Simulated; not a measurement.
# Magnetic starts on NiTe2 (Melonite)

Several magnetic starts are tried on NiTe2 (Melonite).

Main program and level: unnamed code; PBEsol with U = 4.8 eV on Ni d; plane waves, collinear spin, no spin–orbit coupling.

This is a report of a sequence of runs, with most program output left out.

The database entry behind the starting cell differs from later determinations by our own check (c about 0.7 % long), so it need not match the best structure at ambient conditions.

## 1. The starting structure

Symmetry: P-3m1, No. 164, trigonal system. Conventional cell: a = 3.861 Å, b = 3.861 Å, c = 5.297 Å, α = 90.00°, β = 90.00°, γ = 120.00°. Nearest to Ni lie 6 Te at 2.59 Å. Nearest to Te lie 3 Ni at 2.59 Å. Farther neighbours and most contacts between anions are not listed.

## 2. A first run with parallel moments

One run in the crystal's own cell, under PBEsol with U = 4.8 eV on Ni d, shows which elements keep a moment. Transition or f elements with 0.3 μB or more enter the spin model; moments induced on other atoms do not.

input.yaml reads:

```yaml
crystal:
  lattice:
    - [3.861, 0.0, 0.0]
    - [-1.9305, 3.343724084, 0.0]
    - [0.0, 0.0, 5.297]
  atoms:
    - { symbol: Ni, position: [0.0, 0.0, 0.0], spin: 2.0 }
    - { symbol: Te, position: [0.333333333, 0.666666667, 0.25] }
    - { symbol: Te, position: [0.666666667, 0.333333333, 0.75] }
magnetization:
  spin_polarized: true
kpoints:
  mp_grid: { grid: [8, 8, 5] }
hamiltonian:
  xc: pbesol
  hubbard: { sites: [{ species: Ni, l: d, u_eff: 4.8 }] }
scf:
  occupations: { method: fermi_dirac, width: 0.05 }
output:
  eigenvalues: true
```

Command:

```
dft run input.yaml --threads 2 --pin off --max-ram 5120MiB --backend cpu --events-out ev --progress --plain --runs-dir out
```

Run time: 69 s. Hardware: 2 threads of Arm Neoverse V1, shared host; peak memory 0.81 GiB; 2.2 min of CPU time.

Spin moment in the sphere by atom:

```csv
atom,spin moment in the sphere (μB)
Ni1,0.270
Te2,-0.005
Te3,-0.005
```

The run ends ferromagnetic; no element reaches 0.3 μB.

## 3. Parallel start

The parallel start is run again with a narrower occupation width, which is kinder to small moments.

Changes to input.yaml since step 2:

```diff
@@ -17,3 +17,3 @@
 scf:
-  occupations: { method: fermi_dirac, width: 0.05 }
+  occupations: { method: fermi_dirac, width: 0.04 }
 output:
```

The job ended after 70 s (2 threads; peak memory 0.82 GiB).

Spin moment in the sphere by atom:

```csv
atom,spin moment in the sphere (μB)
Ni1,0.287
Te2,-0.005
Te3,-0.005
```

The run ends ferromagnetic.

## 4. Compensated q=(0,1/2,1/2) +− start

Some crystals lose a parallel moment but keep an opposed one, so this pattern is tried.

input.yaml, the sections that differ from step 3:

```yaml
crystal:
  lattice:
    - [3.861, 0.0, 0.0]
    - [-3.861, 6.687448168, 0.0]
    - [-1.9305, 3.343724084, 5.297]
  atoms:
    - { symbol: Ni, position: [0.0, 0.0, 0.0], spin: 2.0 }
    - { symbol: Ni, position: [0.0, 0.5, 0.0], spin: -2.0 }
    - { symbol: Te, position: [0.333333333, 0.2083333335, 0.25] }
    - { symbol: Te, position: [0.333333333, 0.7083333335, 0.25] }
    - { symbol: Te, position: [0.666666667, 0.7916666665, 0.75] }
    - { symbol: Te, position: [0.666666667, 0.2916666665, 0.75] }
kpoints:
  mp_grid: { grid: [10, 5, 10] }
output:
  eigenvalues: true
  write_density: true
  write_potential: true
  elf: true
  volumetric_format: npy
# magnetization, hamiltonian, scf: as in step 3
```

The job ended after 8.7 min (2 threads; peak memory 3.2 GiB).

The run was stopped unfinished when the time set aside for it ran out, so what it printed is not taken as a result.

## 5. Compensated q=(0,0,1/2) +− start

input.yaml, the sections that differ from step 4:

```yaml
crystal:
  lattice:
    - [3.861, 0.0, 0.0]
    - [-1.9305, 3.343724084, 0.0]
    - [0.0, 0.0, 10.594]
  atoms:
    - { symbol: Ni, position: [0.0, 0.0, 0.0], spin: 2.0 }
    - { symbol: Ni, position: [0.0, 0.0, 0.5], spin: -2.0 }
    - { symbol: Te, position: [0.333333333, 0.666666667, 0.125] }
    - { symbol: Te, position: [0.333333333, 0.666666667, 0.625] }
    - { symbol: Te, position: [0.666666667, 0.333333333, 0.375] }
    - { symbol: Te, position: [0.666666667, 0.333333333, 0.875] }
kpoints:
  mp_grid: { grid: [8, 8, 3] }
output:
  eigenvalues: true
# magnetization, hamiltonian, scf: as in step 4
```

Wall time 4.1 min (2 threads); peak memory 1.5 GiB; 8.1 min of CPU time.

Spin moment in the sphere by atom:

```csv
atom,spin moment in the sphere (μB)
Ni1,0.249
Ni2,0.249
Te3,0.000
Te4,0.000
Te5,0.000
Te6,0.000
```

The run ends ferromagnetic.

## 6. What came out

```yaml
start_parallel: ferromagnetic, largest moment 0.287 μB, 0.0 meV an atom
start_compensated_q_0_0_1_over_2: ferromagnetic, largest moment 0.249 μB, 1.5 meV an atom
```

What this shows: NiTe2 (Melonite) kept no moment of 0.3 μB in the first parallel run. Of the further starts the lowest ends ferromagnetic, with moments up to 0.29 μB. Moments of this size hang on the mesh and the occupation width. Energies are taken at zero occupation width, and those of different cells carry their own mesh errors.

[Logs and program files are shortened in this print: banners, set-up blocks, solver, clock and traceback lines can be left out without a mark of their own.]

[Logs are printed without paths, hosts, clocks, repeated set-up lines and the standing remarks that a program may print on its own settings, such as how far it seeks lower states.]

[Hosts, paths, dates, database ids (printed as entryN), source tags and the programs' standing remarks are cut or masked in the printed files.]

[Where a cell is said to come from a database of computed structures, the database is the Materials Project.]
